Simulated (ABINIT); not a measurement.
Related calculations, starting from LiTaO3 (R3c).

The structure is trigonal, space group R3c (No. 161). The conventional cell has a = 5.154 Å, b = 5.154 Å, c = 13.783 Å, α = 90.00°, β = 90.00°, γ = 120.00°. Li has 6 O at 2.04 to 2.31 Å nearest. Ta has 6 O at 1.91 to 2.07 Å nearest. O has 2 Ta at 1.91 to 2.07 Å and 2 Li at 2.04 to 2.31 Å nearest. Farther neighbours and most contacts between anions are not listed.

```xyz
10
Lattice="2.5770 1.4878 4.5943 -2.5770 1.4878 4.5943 0.0000 -2.9757 4.5943" Properties=species:S:1:pos:R:3 pbc="T T T"
Li    0.0000    0.0000    3.8703
Li    0.0000    0.0000   10.7618
Ta    0.0000    0.0000    0.0124
Ta    0.0000    0.0000    6.9039
O    -0.6299   -1.4430    5.5564
O     1.5647    0.1760    5.5564
O    -0.9348    1.2670    5.5564
O    -1.6422   -0.2208    7.8536
O     0.6299    1.5326    7.8536
O     1.0123   -1.3118    7.8536
```

The cell and positions come from the Crystallography Open Database and are kept as given unless a step says otherwise. Spin-orbit coupling is left out unless a run names it.

G0W0 on PBE (2×2×2 mesh, Godby-Needs plasmon pole), bands and screening cutoff raised together. Program: ABINIT 10.8.3.

| run | 1000 / bands | G0W0 gap (eV) |
| --- | --- | --- |
| 519 bands, screening to 201.4 eV | 1.927 | 5.471 |
| 368 bands, screening to 157 eV | 2.717 | 5.474 |
| 259 bands, screening to 120.8 eV | 3.861 | 5.505 |
| 130 bands, screening to 68.6 eV | 7.692 | 5.694 |
| 94 bands, screening to 50.3 eV | 10.64 | 5.924 |

**Question.** Fit the values against 1000 / bands by a straight line and predict the withheld run, 180 bands, screening to 90.6 eV (1000 / bands = 5.556). How good is the prediction?

Least squares: the means are x = 5.367 and y = 5.614 eV; Σ(x − x̄)(y − ȳ) = 2.847 and Σ(x − x̄)² = 54.32, so the slope is 0.05242.

G0W0: 5.332 +0.0524 x eV, with an r.m.s. residual of 0.032 eV. It predicts 5.623 eV; the run gave 5.568 eV, a miss of −0.055 eV, 12 % of the range of the series. The form holds roughly.

With all rows in place the slope between neighbours lies between +0.003795 and +0.07807, so the series is no line and its intercept is not to be trusted; the two rows nearest to it give 5.464 eV.

Limits: not at the basis limit; no spin-orbit coupling; coarse k mesh.

Wall times in the study that this comes from, which may hold more runs than are used here (ABINIT, PBE, LiTaO3, 10 atoms, cutoff 36 Ha), on shared hosts:

| run | k-mesh | bands | screening cutoff | frequencies | hardware | wall time |
| --- | --- | --- | --- | --- | --- | --- |
| SCF | 6×6×6 | – | – | – | 8 MPI ranks of Arm Neoverse V2 | 84 s |
| states at fixed density | 2×2×2 | 569 | – | – | 4 MPI ranks × 2 threads of Arm Neoverse V2 | 3.6 min |
| screening | 2×2×2 | 94 | 1.9 Ha | plasmon pole | 8 MPI ranks of Arm Neoverse V2 | 14 s |
| G0W0 self-energy | 2×2×2 | 94 | 1.9 Ha | plasmon pole | 8 MPI ranks of Arm Neoverse V2 | 4.4 s |
| screening | 2×2×2 | 130 | 2.5 Ha | plasmon pole | 8 MPI ranks of Arm Neoverse V2 | 20 s |
| G0W0 self-energy | 2×2×2 | 130 | 2.5 Ha | plasmon pole | 8 MPI ranks of Arm Neoverse V2 | 5.4 s |
| screening | 2×2×2 | 180 | 3.3 Ha | plasmon pole | 8 MPI ranks of Arm Neoverse V2 | 33 s |
| G0W0 self-energy | 2×2×2 | 180 | 3.3 Ha | plasmon pole | 8 MPI ranks of Arm Neoverse V2 | 7.8 s |
| screening | 2×2×2 | 259 | 4.4 Ha | plasmon pole | 8 MPI ranks of Arm Neoverse V2 | 49 s |
| G0W0 self-energy | 2×2×2 | 259 | 4.4 Ha | plasmon pole | 8 MPI ranks of Arm Neoverse V2 | 16 s |
| screening | 2×2×2 | 368 | 5.8 Ha | plasmon pole | 8 MPI ranks of Arm Neoverse V2 | 78 s |
| G0W0 self-energy | 2×2×2 | 368 | 5.8 Ha | plasmon pole | 8 MPI ranks of Arm Neoverse V2 | 41 s |
| screening | 2×2×2 | 519 | 7.4 Ha | plasmon pole | 8 MPI ranks of Arm Neoverse V2 | 2.8 min |
| G0W0 self-energy | 2×2×2 | 519 | 7.4 Ha | plasmon pole | 8 MPI ranks of Arm Neoverse V2 | 1.8 min |

Each time is that of one step. Some steps read the files of earlier runs, which need not all be listed here.

[Paths, hosts, dates, memory and timing lines, banners, echoed tables and standing remarks are left out of the program output.]

[Logs are printed without paths, hosts, clocks, repeated set-up lines and the standing remarks that a program may print on its own settings, such as how far it seeks lower states.]

[Runs of the session that timed out or met a known fault of the program may be left out.]

[Hosts, paths, dates, database ids (printed as entryN), source tags and the programs' standing remarks are cut or masked in the printed files.]

[G0W0 gaps are taken among the corrected bands and points alone; a level outside them can change the order at an edge.]

[Where the unnamed code stands beside ABINIT at settings called matched, ABINIT's density can come from a denser mesh and the files from another edition; pairs whose starting gaps differed by over 0.03 eV were left out, so agreement reads better than it is.]
